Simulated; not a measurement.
# SiC (P6_3mc): V_C (site 1), q = −1

Wanted: the geometry of V_C (site 1) at charge −1 in SiC (P6_3mc), and the states that it brings. We take a cell of 108 host atoms with 1 C taken out.

Main program and level: unnamed code; plane-wave PAW DFT, r2SCAN; relaxation and single points of a defect supercell at fixed charge in a uniform background.

## (1) The starting structure

The cell holds 107 atoms: 54 Si and 53 C. Cell: a = 9.513 Å, b = 9.513 Å, c = 15.561 Å, α = 90.0°, β = 90.0°, γ = 120.0°. It derives from SiC (space group P6_3mc). Nearest the centre at fractional (0.556, 0.444, 0.542): Si88 at 1.94 Å, Si53 at 1.94 Å, Si100 at 1.94 Å, Si51 at 1.94 Å, C47 at 3.17 Å, C94 at 3.17 Å, C106 at 3.17 Å, C11 at 3.17 Å. The cell carries charge −1.

Known beforehand: the electronic dielectric constant, (7.09, 7.09, 7.35), and the static one, (10.43, 10.43, 10.95), computed on the host (DFPT, PBEsol, on the r2SCAN cell), and a cell off the functional's own equilibrium shifts the ionic part.

The relaxed host is scaled by +3.0 % along all axes; the dielectric constants are those of the unstrained host.

The cell's shortest repeat is 9.5 Å.

Spin is on, and the cell's moment is fixed at 1 μB.

## (2) Geometry, r2SCAN

Each atom starts 0.05 Å or so off its site in a random direction: a symmetric start keeps its symmetry, and would miss off-centre moves and Jahn–Teller distortions. Forces are taken at one point at (¼, ¼, ¼). The cell holds 1 electron more than the neutral one, with a uniform background that keeps it neutral on the whole. The electron count is odd, so at least one spin is unpaired; this run locks the moment at 1 μB.

qm1_M1.relax/input.yaml reads:

```yaml
crystal:
  lattice:
    - [9.51307478, 0.0, 0.0]
    - [-4.75653739, 8.23856442, 0.0]
    - [0.0, 0.0, 15.56110033]
  atoms:
    - { symbol: Si, position: [0.11111111, 0.22222222, 0.8329854] }
    - { symbol: Si, position: [0.22222222, 0.11111111, 0.3329854] }
    - { symbol: Si, position: [0.22222222, 0.11111111, 0.66650102] }
[... 1 atom line left out ...]
    - { symbol: Si, position: [0.0, 0.0, 0.49972248] }
[... 3 atom lines left out ...]
    - { symbol: C, position: [0.11111111, 0.22222222, 0.70799668] }
[... 1 atom line left out ...]
    - { symbol: C, position: [0.22222222, 0.11111111, 0.54152848] }
[... 2 atom lines left out ...]
    - { symbol: Si, position: [0.22222222, 0.44444444, 0.3329854] }
    - { symbol: Si, position: [0.22222222, 0.44444444, 0.66650102] }
[... 1 atom line left out ...]
    - { symbol: Si, position: [0.0, 0.33333333, 0.49972248] }
[... 5 atom lines left out ...]
    - { symbol: C, position: [0.22222222, 0.44444444, 0.54152848] }
[... 5 atom lines left out ...]
    - { symbol: Si, position: [0.0, 0.66666667, 0.49972248] }
[... 2 atom lines left out ...]
    - { symbol: C, position: [0.0, 0.66666667, 0.37436694] }
[... 4 atom lines left out ...]
    - { symbol: Si, position: [0.44444444, 0.22222222, 0.8329854] }
    - { symbol: Si, position: [0.55555556, 0.11111111, 0.3329854] }
    - { symbol: Si, position: [0.55555556, 0.11111111, 0.66650102] }
[... 1 atom line left out ...]
    - { symbol: Si, position: [0.33333333, 0.0, 0.49972248] }
[... 2 atom lines left out ...]
    - { symbol: C, position: [0.33333333, 0.0, 0.37436694] }
    - { symbol: C, position: [0.44444444, 0.22222222, 0.70799668] }
[... 1 atom line left out ...]
    - { symbol: C, position: [0.55555556, 0.11111111, 0.54152848] }
[... 1 atom line left out ...]
    - { symbol: Si, position: [0.44444444, 0.55555556, 0.8329854] }
    - { symbol: Si, position: [0.55555556, 0.44444444, 0.3329854] }
    - { symbol: Si, position: [0.55555556, 0.44444444, 0.66650102] }
[... 1 atom line left out ...]
    - { symbol: Si, position: [0.33333333, 0.33333333, 0.49972248] }
[... 2 atom lines left out ...]
    - { symbol: C, position: [0.33333333, 0.33333333, 0.37436694] }
    - { symbol: C, position: [0.44444444, 0.55555556, 0.70799668] }
    - { symbol: C, position: [0.55555556, 0.44444444, 0.20799668] }
[... 2 atom lines left out ...]
    - { symbol: Si, position: [0.55555556, 0.77777778, 0.3329854] }
    - { symbol: Si, position: [0.55555556, 0.77777778, 0.66650102] }
[... 1 atom line left out ...]
    - { symbol: Si, position: [0.33333333, 0.66666667, 0.49972248] }
[... 2 atom lines left out ...]
    - { symbol: C, position: [0.33333333, 0.66666667, 0.37436694] }
[... 2 atom lines left out ...]
    - { symbol: C, position: [0.55555556, 0.77777778, 0.54152848] }
[... 5 atom lines left out ...]
    - { symbol: Si, position: [0.66666667, 0.0, 0.49972248] }
[... 3 atom lines left out ...]
    - { symbol: C, position: [0.77777778, 0.22222222, 0.70799668] }
[... 3 atom lines left out ...]
    - { symbol: Si, position: [0.77777778, 0.55555556, 0.8329854] }
    - { symbol: Si, position: [0.88888889, 0.44444444, 0.3329854] }
    - { symbol: Si, position: [0.88888889, 0.44444444, 0.66650102] }
[... 1 atom line left out ...]
    - { symbol: Si, position: [0.66666667, 0.33333333, 0.49972248] }
[... 2 atom lines left out ...]
    - { symbol: C, position: [0.66666667, 0.33333333, 0.37436694] }
    - { symbol: C, position: [0.77777778, 0.55555556, 0.70799668] }
[... 1 atom line left out ...]
    - { symbol: C, position: [0.88888889, 0.44444444, 0.54152848] }
[... 2 atom lines left out ...]
    - { symbol: Si, position: [0.88888889, 0.77777778, 0.3329854] }
    - { symbol: Si, position: [0.88888889, 0.77777778, 0.66650102] }
[... 1 atom line left out ...]
    - { symbol: Si, position: [0.66666667, 0.66666667, 0.49972248] }
[... 2 atom lines left out ...]
    - { symbol: C, position: [0.66666667, 0.66666667, 0.37436694] }
    - { symbol: C, position: [0.77777778, 0.88888889, 0.70799668] }
[... 1 atom line left out ...]
    - { symbol: C, position: [0.88888889, 0.77777778, 0.54152848] }
    - { symbol: C, position: [0.77777778, 0.88888889, 0.04152848] }
  host:
    repeats: [3, 3, 1]
    atoms:
      - { symbol: Si, position: [0.33333333, 0.66666667, 0.8329854] }
      - { symbol: Si, position: [0.66666667, 0.33333333, 0.3329854] }
      # ... 10 more atoms of the perfect host
total_charge: -1
basis:
  ecutwfc: 500
  xc_grid: 2
hamiltonian:
  xc: r2scan
  pseudopotentials: { kind: paw, paw: { folder: soft_1 } }
kpoints:
  mp_grid: { grid: [1, 1, 1], shift: [0.25, 0.25, 0.25] }
magnetization:
  spin_polarized: true
  initial_magnetization: 1
  spin_locking: { lock_magnetization: hard }
scf:
  occupations: { method: fixed }
  max_iter: 80
output:
  forces: true
  charged_corrections:
    epsilon: [7.09, 7.09, 7.35]
    static_epsilon: [10.43, 10.43, 10.95]
    defect_position: [0.555556, 0.444444, 0.541528]
relax:
  f_tol: 0.02
  max_steps: 80
  random_displacement: { amplitude: 0.05, seed: 2037 }
checkpoint:
  write: "../qm1_M1.relax.run"
  compress: false
  write_wavefunctions: true
  write_every: 100000
```

The run is started by

```
> dft run input.yaml --threads 4 --pin off --max-ram 15073MiB --backend cpu --events-out ev --progress --plain --runs-dir out
```

Numbers of over 12 decimals in the logs are rounded to 6 here.

Log:

```text
[... repeated set-up lines and file paths are left out, and long positions are rounded to six places ...]
Warning: This run holds its total moment fixed (magnetization.spin_locking.lock_magnetization: hard) and mixes its density by anderson or broyden (scf.mixing.algorithm, typed or taken by auto). [...]
Engine: dft, aarch64-unknown-linux-gnu
Pseudopotentials: kind: paw
Pseudopotential: Si, paw, valence charge 4, recommended cutoff 500 eV (meta_gga), soft_1/Si.paw
Pseudopotential: C, paw, valence charge 4, recommended cutoff 500 eV (meta_gga), soft_1/C.paw
Functional definition: r2SCAN
  parameter k0 = 0.174
  parameter k1 = 0.065
  parameter a1 = 4.9479
  exchange = r2scan_x(k0 = k0, k1 = k1, a1 = a1)
  correlation = r2scan_c
Crystal: 107 atoms, lattice volume = 1219.587 Å³
Basis set: ecut = 500 eV, 30975 PW (Γ), exchange–correlation on 144×144×240 points (8 copies of the dense FFT grid, shifted against one another)
Bands: 322, of which v1, the nominal top of the filled ones, is band 215 counted from 1 (214 counted from 0)
Symmetry: 1 space group operations
k-points: 1
Non-local potential: Si, projectors of the file, l = 0: 2, l = 1: 2, l = 2: 1
Non-local potential: C, projectors of the file, l = 0: 2, l = 1: 2, l = 2: 1
PAW form: soft (Blöchl's): semilocal exchange-correlation on the pseudo side does not see the compensation charge
PAW frozen core: Si, regenerated for the run's functional (the file was generated under x = pbe(κ = 0.804, μ = 0.219515), c = pbe(β = 0.066725))
PAW frozen core: C, regenerated for the run's functional (the file was generated under x = pbe(κ = 0.804, μ = 0.219515), c = pbe(β = 0.066725))
PAW one-centre angular grid: Si, 302 points (default); XC on 160 Gauss nodes
PAW one-centre angular grid: C, 302 points (default); XC on 219 of its mesh's 2255 points in the sphere
Initial density: superposition of atomic densities (chi_scale 0.1, normalization cell)
Starting moments: Σ|m| = 1 μB on 107 of 107 sites
Initial wavefunctions: pseudopotential atomic-orbital guess
Functional: x = r2scan, c = r2scan; τ floored in thin density (d = 2e-4 eV/Å³)
SCF iter   1: F=—  HF=-47921.913826 eV  |F-HF|=—  |Δ(HF+E_count)|=         —  Δρ=6.33e-2 (↑6.29e-2 ↓6.33e-2)  dr2=2.54e2  dr2_τ=6.08e0  dr2_m=3.72e-2  M=1.000 μB ∫|m|=1.004 μB  β_m=1.20  ethr=3.10e-3  ⟨swp⟩=5.0  Hψ=2198  notcnv=0  defer=208
preconditioner: auto → Resta (q_TF=auto, 2.292 Å⁻¹)  ε∞=3.9  [insulator: Δε(μ)=0.148 eV  Ē_g=12.843 eV  n_scr=250 (ndim 8)  ℏωp=22.0 eV  f_vac=0.000  ε∞_Penn≈3.9]
spin=Collinear: Resta preconditioning applied to the charge; magnetization (m = ρ↑ − ρ↓) channel mixes plain (no charge-response kernel on spin).
SCF iter   2: F=—  HF=-47872.292291 eV  |F-HF|=—  |Δ(HF+E_count)|=    4.96e1  Δρ=3.62e-2 (↑3.62e-2 ↓3.61e-2)  dr2=7.91e1  dr2_τ=3.38e-1  dr2_m=2.71e-3  M=1.000 μB ∫|m|=1.163 μB  β_m=1.20  ethr=3.10e-3  ⟨swp⟩=3.0  Hψ=1103  notcnv=0  defer=210  κ⁻¹=1.0e0(r=1)
SCF iter   3: F=—  HF=-47859.092238 eV  |F-HF|=—  |Δ(HF+E_count)|=    1.32e1  Δρ=1.47e-2 (↑1.46e-2 ↓1.47e-2)  dr2=7.22e0  dr2_τ=3.05e-2  dr2_m=1.10e-3  M=1.000 μB ∫|m|=1.377 μB  β_m=1.20  ethr=3.10e-3  ⟨swp⟩=3.0  Hψ=993  notcnv=0  defer=209  κ⁻¹=5.7e-2(r=2)
SCF iter   4: F=—  HF=-47859.808436 eV  |F-HF|=—  |Δ(HF+E_count)|=   7.16e-1  Δρ=9.75e-3 (↑9.75e-3 ↓9.73e-3)  dr2=2.72e0  dr2_τ=1.32e-2  dr2_m=3.70e-3  M=1.000 μB ∫|m|=1.586 μB  β_m=1.20  ethr=1.68e-3  ⟨swp⟩=2.0  Hψ=663  notcnv=0  defer=208  κ⁻¹=4.0e-3(r=3)
SCF iter   5: F=—  HF=-47860.376376 eV  |F-HF|=—  |Δ(HF+E_count)|=   5.68e-1  Δρ=1.35e-3 (↑1.35e-3 ↓1.28e-3)  dr2=1.08e-1  dr2_τ=6.04e-4  dr2_m=1.12e-3  M=1.000 μB ∫|m|=2.307 μB  β_m=1.20  ethr=6.34e-4  ⟨swp⟩=3.0  Hψ=771  notcnv=0  defer=211  κ⁻¹=1.0e-4(r=4)
SCF iter   6: F=—  HF=-47860.380985 eV  |F-HF|=—  |Δ(HF+E_count)|=   4.61e-3  Δρ=9.54e-4 (↑9.33e-4 ↓9.54e-4)  dr2=4.86e-2  dr2_τ=1.56e-4  dr2_m=1.42e-4  M=1.000 μB ∫|m|=2.329 μB  β_m=1.20  ethr=2.51e-5  ⟨swp⟩=3.0  Hψ=773  notcnv=0  defer=211  κ⁻¹=9.4e-5(r=5)
SCF iter   7: F=—  HF=-47860.383837 eV  |F-HF|=—  |Δ(HF+E_count)|=   2.85e-3  Δρ=4.27e-4 (↑4.10e-4 ↓4.27e-4)  dr2=5.97e-3  dr2_τ=2.79e-5  dr2_m=1.49e-4  M=1.000 μB ∫|m|=2.337 μB  β_m=1.20  ethr=1.13e-5  ⟨swp⟩=3.0  Hψ=774  notcnv=0  defer=211  κ⁻¹=6.0e-6(r=6)
SCF iter   8: F=—  HF=-47860.387405 eV  |F-HF|=—  |Δ(HF+E_count)|=   3.57e-3  Δρ=1.77e-4 (↑1.77e-4 ↓1.69e-4)  dr2=1.56e-3  dr2_τ=5.47e-6  dr2_m=4.18e-5  M=1.000 μB ∫|m|=2.301 μB  β_m=1.20  ethr=1.39e-6  ⟨swp⟩=3.0  Hψ=1081  notcnv=0  defer=211  κ⁻¹=2.2e-6(r=7)
SCF iter   9: F=—  HF=-47860.388091 eV  |F-HF|=—  |Δ(HF+E_count)|=   6.85e-4  Δρ=8.85e-5 (↑8.85e-5 ↓8.69e-5)  dr2=3.64e-4  dr2_τ=1.33e-6  dr2_m=1.67e-5  M=1.000 μB ∫|m|=2.306 μB  β_m=1.20  ethr=3.64e-7  ⟨swp⟩=3.0  Hψ=769  notcnv=0  defer=211  κ⁻¹=1.1e-6(r=8)
SCF iter  10: F=—  HF=-47860.388422 eV  |F-HF|=—  |Δ(HF+E_count)|=   3.31e-4  Δρ=5.77e-5 (↑5.77e-5 ↓5.17e-5)  dr2=1.62e-4  dr2_τ=2.64e-7  dr2_m=8.91e-6  M=1.000 μB ∫|m|=2.314 μB  β_m=1.20  ethr=8.49e-8  ⟨swp⟩=3.0  Hψ=880  notcnv=0  defer=211  κ⁻¹=4.1e-7(r=8)
SCF iter  11: F=—  HF=-47860.388627 eV  |F-HF|=—  |Δ(HF+E_count)|=   2.05e-4  Δρ=4.29e-5 (↑4.29e-5 ↓3.50e-5)  dr2=8.41e-5  dr2_τ=9.88e-8  dr2_m=6.28e-6  M=1.000 μB ∫|m|=2.317 μB  β_m=1.20  ethr=3.79e-8  ⟨swp⟩=3.5  Hψ=988  notcnv=0  defer=211  κ⁻¹=2.1e-6(r=8)
SCF iter  12: F=—  HF=-47860.388814 eV  |F-HF|=—  |Δ(HF+E_count)|=   1.87e-4  Δρ=3.10e-5 (↑2.55e-5 ↓3.10e-5)  dr2=4.12e-5  dr2_τ=5.20e-8  dr2_m=3.28e-6  M=1.000 μB ∫|m|=2.317 μB  β_m=1.20  ethr=1.96e-8  ⟨swp⟩=4.0  Hψ=1198  notcnv=0  defer=211  κ⁻¹=1.1e-6(r=8)
SCF iter  13: F=—  HF=-47860.388956 eV  |F-HF|=—  |Δ(HF+E_count)|=   1.42e-4  Δρ=2.35e-5 (↑1.53e-5 ↓2.35e-5)  dr2=1.74e-5  dr2_τ=2.72e-8  dr2_m=1.68e-6  M=1.000 μB ∫|m|=2.318 μB  β_m=1.20  ethr=9.60e-9  ⟨swp⟩=4.0  Hψ=1200  notcnv=0  defer=211  κ⁻¹=4.9e-5(r=8)
SCF iter  14: F=—  HF=-47860.389030 eV  |F-HF|=—  |Δ(HF+E_count)|=   7.37e-5  Δρ=1.64e-5 (↑1.24e-5 ↓1.64e-5)  dr2=9.27e-6  dr2_τ=1.82e-8  dr2_m=7.52e-7  M=1.000 μB ∫|m|=2.320 μB  β_m=1.20  ethr=2.33e-9  ⟨swp⟩=6.0  Hψ=2253  notcnv=0  κ⁻¹=1.9e-5(r=8)
SCF iter  15: F=—  HF=-47860.389070 eV  |F-HF|=—  |Δ(HF+E_count)|=   3.97e-5  Δρ=9.87e-6 (↑8.46e-6 ↓9.87e-6)  dr2=3.40e-6  dr2_τ=7.87e-9  dr2_m=3.74e-7  M=1.000 μB ∫|m|=2.321 μB  β_m=1.20  ethr=2.16e-9  ⟨swp⟩=6.0  Hψ=2248  notcnv=0  κ⁻¹=1.2e-4(r=8)
SCF iter  16: F=—  HF=-47860.389089 eV  |F-HF|=—  |Δ(HF+E_count)|=   1.90e-5  Δρ=6.57e-6 (↑5.64e-6 ↓6.57e-6)  dr2=1.46e-6  dr2_τ=2.74e-9  dr2_m=1.65e-7  M=1.000 μB ∫|m|=2.322 μB  β_m=1.20  ethr=7.92e-10  ⟨swp⟩=6.0  Hψ=1968  notcnv=0  κ⁻¹=2.7e-4(r=8)
[...]
SCF iter   3: F=—  HF=-47863.295513 eV  |F-HF|=—  |Δ(HF+E_count)|=   3.55e-6  Δρ=2.92e-5 (↑2.89e-5 ↓2.92e-5)  dr2=3.95e-5  dr2_τ=6.13e-8  dr2_m=5.70e-8  M=1.000 μB ∫|m|=1.216 μB  β_m=1.20  ethr=3.99e-8  ⟨swp⟩=2.0  Hψ=763  notcnv=0  defer=202  κ⁻¹=2.6e-1(r=2)
SCF iter   4: F=—  HF=-47863.295849 eV  |F-HF|=—  |Δ(HF+E_count)|=   3.37e-4  Δρ=1.11e-5 (↑1.11e-5 ↓1.05e-5)  dr2=5.30e-6  dr2_τ=1.39e-8  dr2_m=7.01e-8  M=1.000 μB ∫|m|=1.216 μB  β_m=1.20  ethr=9.21e-9  ⟨swp⟩=2.0  Hψ=763  notcnv=0  defer=202  κ⁻¹=1.5e-2(r=3)
SCF iter   5: F=—  HF=-47863.295851 eV  |F-HF|=—  |Δ(HF+E_count)|=   1.21e-6  Δρ=4.17e-6 (↑3.91e-6 ↓4.17e-6)  dr2=6.53e-7  dr2_τ=2.06e-9  dr2_m=6.78e-9  M=1.000 μB ∫|m|=1.216 μB  β_m=1.20  ethr=1.23e-9  ⟨swp⟩=3.0  Hψ=861  notcnv=0  defer=202  κ⁻¹=8.9e-4(r=4)
SCF iter   6: F=—  HF=-47863.295851 eV  |F-HF|=—  |Δ(HF+E_count)|=   2.13e-7  Δρ=1.99e-6 (↑1.93e-6 ↓1.99e-6)  dr2=1.44e-7  dr2_τ=4.53e-10  dr2_m=2.87e-9  M=1.000 μB ∫|m|=1.216 μB  β_m=1.20  ethr=1.52e-10  ⟨swp⟩=2.0  Hψ=765  notcnv=0  defer=202  κ⁻¹=4.5e-4(r=5)
SCF iter   7: F=—  HF=-47863.295851 eV  |F-HF|=—  |Δ(HF+E_count)|=   6.40e-8  Δρ=8.05e-7 (↑8.05e-7 ↓7.60e-7)  dr2=2.42e-8  dr2_τ=8.86e-11  dr2_m=6.37e-10  M=1.000 μB ∫|m|=1.216 μB  β_m=1.20  ethr=2.33e-11  ⟨swp⟩=4.0  Hψ=1620  notcnv=0  κ⁻¹=1.1e-4(r=6)
SCF iter   8: F=-47863.295851 eV  HF=-47863.295851 eV  |F-HF|=2.30e-9  |Δ(HF+E_count)|=   1.59e-8  Δρ=3.53e-7 (↑3.42e-7 ↓3.53e-7)  dr2=4.87e-9  dr2_τ=1.66e-11  dr2_m=8.42e-11  M=1.000 μB ∫|m|=1.216 μB  ethr=5.64e-12  ⟨swp⟩=4.0  Hψ=1406  notcnv=0
SCF 16 converged in 8 iterations: F = -47863.295851 eV  dr2 = 4.87e-9
relax step  16: F+E_penalty+E_count = -47863.29585100 eV  Δ(F+E_penalty+E_count) = -2.488e-4 eV  max|allowed force component| = 8.836e-3 eV/Å  Δτ_max = 0.0054 Å  (8 SCF iters, accepted)
NSCF: frozen V_eff on 1 k-points
the band table was solved once a step of the walk had ended and its energy, with any forces and stress, was formed, with the checks that follow a solve (3357 applications of the Hamiltonian). They found nothing against the state; [...]
iter 1 solved again at ethr=1.13e-12 eV; its pass at ethr=3.10e-3 eV (dr2=4.85e-9 eV) is discarded
SCF iter   1: F=—  HF=-47863.295851 eV  |F-HF|=—  |Δ(HF+E_count)|=         —  Δρ=3.53e-7 (↑3.42e-7 ↓3.53e-7)  dr2=4.86e-9  dr2_τ=1.66e-11  dr2_m=8.42e-11  M=1.000 μB ∫|m|=1.216 μB  β_m=1.20  ethr=1.13e-12  ⟨swp⟩=3.0  Hψ=2331  notcnv=0
SCF iter   2: F=-47863.295851 eV  HF=-47863.295851 eV  |F-HF|=1.65e-9  |Δ(HF+E_count)|=   1.53e-9  Δρ=2.60e-7 (↑2.56e-7 ↓2.60e-7)  dr2=2.75e-9  dr2_τ=8.19e-12  dr2_m=6.94e-12  M=1.000 μB ∫|m|=1.216 μB  ethr=1.13e-12  ⟨swp⟩=3.0  Hψ=1082  notcnv=0
SCF 17 converged in 2 iterations: F = -47863.295851 eV  dr2 = 2.75e-9
NSCF: frozen V_eff on 1 k-points
the band table was solved once a step of the walk had ended and its energy, with any forces and stress, was formed, with the checks that follow a solve (2072 applications of the Hamiltonian). They found nothing against the state; [...]
SCF converged after 2 iterations
Stability not checked: this state was not tested for a lower state beside it, because the mixer in use, unlike msr1, does not test its closes by its own steps (another_mixer; see scf.mixing.algorithm and scf.lower_state_search)
Magnetization: 1.0000 μB (215.0000 up, 214.0000 down)
Absolute magnetization: 1.2212 μB (∫|ρ↑−ρ↓|, with the PAW one-centre terms)
Spin contamination: 0.0130 ħ² per cell (⟨S²⟩ above its minimum at these occupations)
Per-site moments (μB) at R_I (Å): [(7.0034604296792445e-6, 0.799065), (-2.103720816849278e-5, 0.792981), (0.000843157, 0.796151), [... 104 left out ...]
Free energy (F): -47863.295851 eV
Harris-Foulkes:  -47863.295851 eV  (|F-HF|=1.65e-9)
Internal energy: -47863.295851 eV  (E = F + TS)
E sigma→0 (E₀):  -47863.295851 eV
Fermi energy:    9.934504 (↑ 9.934504, ↓ 9.568797) eV
--- Per-component energies (eV) ---
  E_band       = 977.431569
  E_kinetic    = 6876.960214
  E_local      = -5461.635837  (includes V_loc(G=0)·N_el)
  E_nonlocal   = 2315.937980
  E_hartree    = 1810.027147
  E_xc         = -5350.277989
  E_vxc        = -6187.805638  (∫ρ·V_xc dr)
  E_paw        = -33352.555064  (= ΣΔE_a)
  E_vpaw       = -475.501995  (= ΣTr[D̂ρ^β])
  E_aug_tail   = 0.000810  (compensation charges beyond the density's cutoff)
  E_vtau       = 289.421796  (kinetic-family band-sum trace: ∫τ·v_τ [+ j·A + Jᵃ·Aᵃ] dr)
  E_ewald      = -14696.312710
  E_core_change = -5.440403  (= ΣΔE_core)
  E_smearing   = -0.000000  (= −TS)
  E_closure    = -0.000000  (closes the sum)
  E_deformation_potential = -16.446652  (in the stress; not in F)
  Σ components = -47863.295851   (vs F -47863.295851, Δ=0.00e0)
--- Forces (eV/Å), atoms counted from 1 ---
  atom   1  Si     0.00084346     0.00124496     0.00068582
  atom   2  Si     0.00064972    -0.00165390    -0.00241747
  [... 8 atoms left out ...]
  atom  11  C     -0.00196108    -0.00060044    -0.00183954
  [... 11 atoms left out ...]
  atom  23  C     -0.00163853     0.00222527     0.00205816
  [... 23 atoms left out ...]
  atom  47  C      0.00194748     0.00095635     0.00254896
  [... 3 atoms left out ...]
  atom  51  Si    -0.00341125     0.00856209     0.00432405
  [... 1 atom left out ...]
  atom  53  Si    -0.00012783    -0.00765652     0.00338919
  [... 16 atoms left out ...]
  atom  70  C     -0.00536238     0.00459070     0.00168492
  [... 17 atoms left out ...]
  atom  88  Si     0.00406063     0.00214577    -0.00969013
  [... 5 atoms left out ...]
  atom  94  C      0.00071965    -0.00237120     0.00125117
  [... 5 atoms left out ...]
  atom 100  Si     0.00098540    -0.00294146     0.00663537
  [... 5 atoms left out ...]
  atom 106  C      0.00052736     0.00493778    -0.00097143
  [... 1 atom left out ...]
  max |Σ_I F_I| component: 9.10e-2 eV/Å
--- Charged-cell corrections in eV (Makov–Payne, q = -1.000 e, ε = [10.430, 10.430, 10.950]) ---
  F (periodic)     = -47863.295851  (uncorrected; the corrections below are reported, never added to it)
  E_corr1          = +0.161673  (monopole, q²α_M/2ε̄L, of the cell on which ε is isotropic)
  F Makov-Payne    = -47863.134178  (F + E_corr1; no measured alignment; for a localised charge, not one spread in a band: unchecked)
  no potential alignment in this run, which stands beside a crystal: run the host's input off dft write-host-input, and read the two finished runs by dft place-levels (neither reads a slab, a wire or a sheet, whose cell leaves a vacuum)
--- Band table (eV) ---
  k-point 0 ↑: bands = ["-6.9460", "-6.6420", "-6.5097", "-6.4728", [... 314 left out ...] "16.2426", "16.2787", "16.3258", "16.3537"]
  k-point 0 ↓: bands = ["-6.9426", "-6.6336", "-6.5059", "-6.4696", [... 314 left out ...] "16.2648", "16.2900", "16.3373", "16.3698"]
--- Relaxed structure (16 steps of the walk, 13 accepted, 0 SCFs on fresh bases) ---
  F+E_penalty+E_count = -47863.29585100 eV   max|allowed force component| = 8.836e-3 eV/Å
  atoms:
    - { symbol: Si, position: [0.112510, 0.223530, 0.832159] }
    - { symbol: Si, position: [0.220172, 0.108283, 0.332915] }
    [... 8 atoms left out ...]
    - { symbol: C, position: [0.217026, 0.103479, 0.541031] }
    [... 11 atoms left out ...]
    - { symbol: C, position: [0.222825, 0.442426, 0.541590] }
    [... 23 atoms left out ...]
    - { symbol: C, position: [0.554214, 0.108782, 0.540446] }
    [... 3 atoms left out ...]
    - { symbol: Si, position: [0.563481, 0.470550, 0.658787] }
    [... 1 atom left out ...]
    - { symbol: Si, position: [0.336694, 0.323296, 0.500561] }
    [... 16 atoms left out ...]
    - { symbol: C, position: [0.555217, 0.778169, 0.543183] }
    [... 17 atoms left out ...]
    - { symbol: Si, position: [0.657837, 0.330742, 0.494375] }
    [... 5 atoms left out ...]
    - { symbol: C, position: [0.886157, 0.443415, 0.541139] }
    [... 5 atoms left out ...]
    - { symbol: Si, position: [0.668521, 0.657990, 0.515477] }
    [... 5 atoms left out ...]
    - { symbol: C, position: [0.894894, 0.781879, 0.543361] }
    [... 1 atom left out ...]
```

The job ended after 17 min (4 threads of Arm Neoverse V2, shared host; peak memory 5.6 GiB; 67 min of CPU time).

(Part 1 of 2 ends here.)

[Logs are printed without paths, hosts, clocks, repeated set-up lines and the standing remarks that a program may print on its own settings, such as how far it seeks lower states.]

[Hosts, paths, dates, database ids (printed as entryN), source tags and the programs' standing remarks are cut or masked in the printed files.]

[A defect's name tells the site on which it was built; relaxed atoms can leave that site.]

[For some hosts the program warned that the k-mesh of the response run may be too coarse for force constants and the static dielectric constant; such warnings are not shown here.]
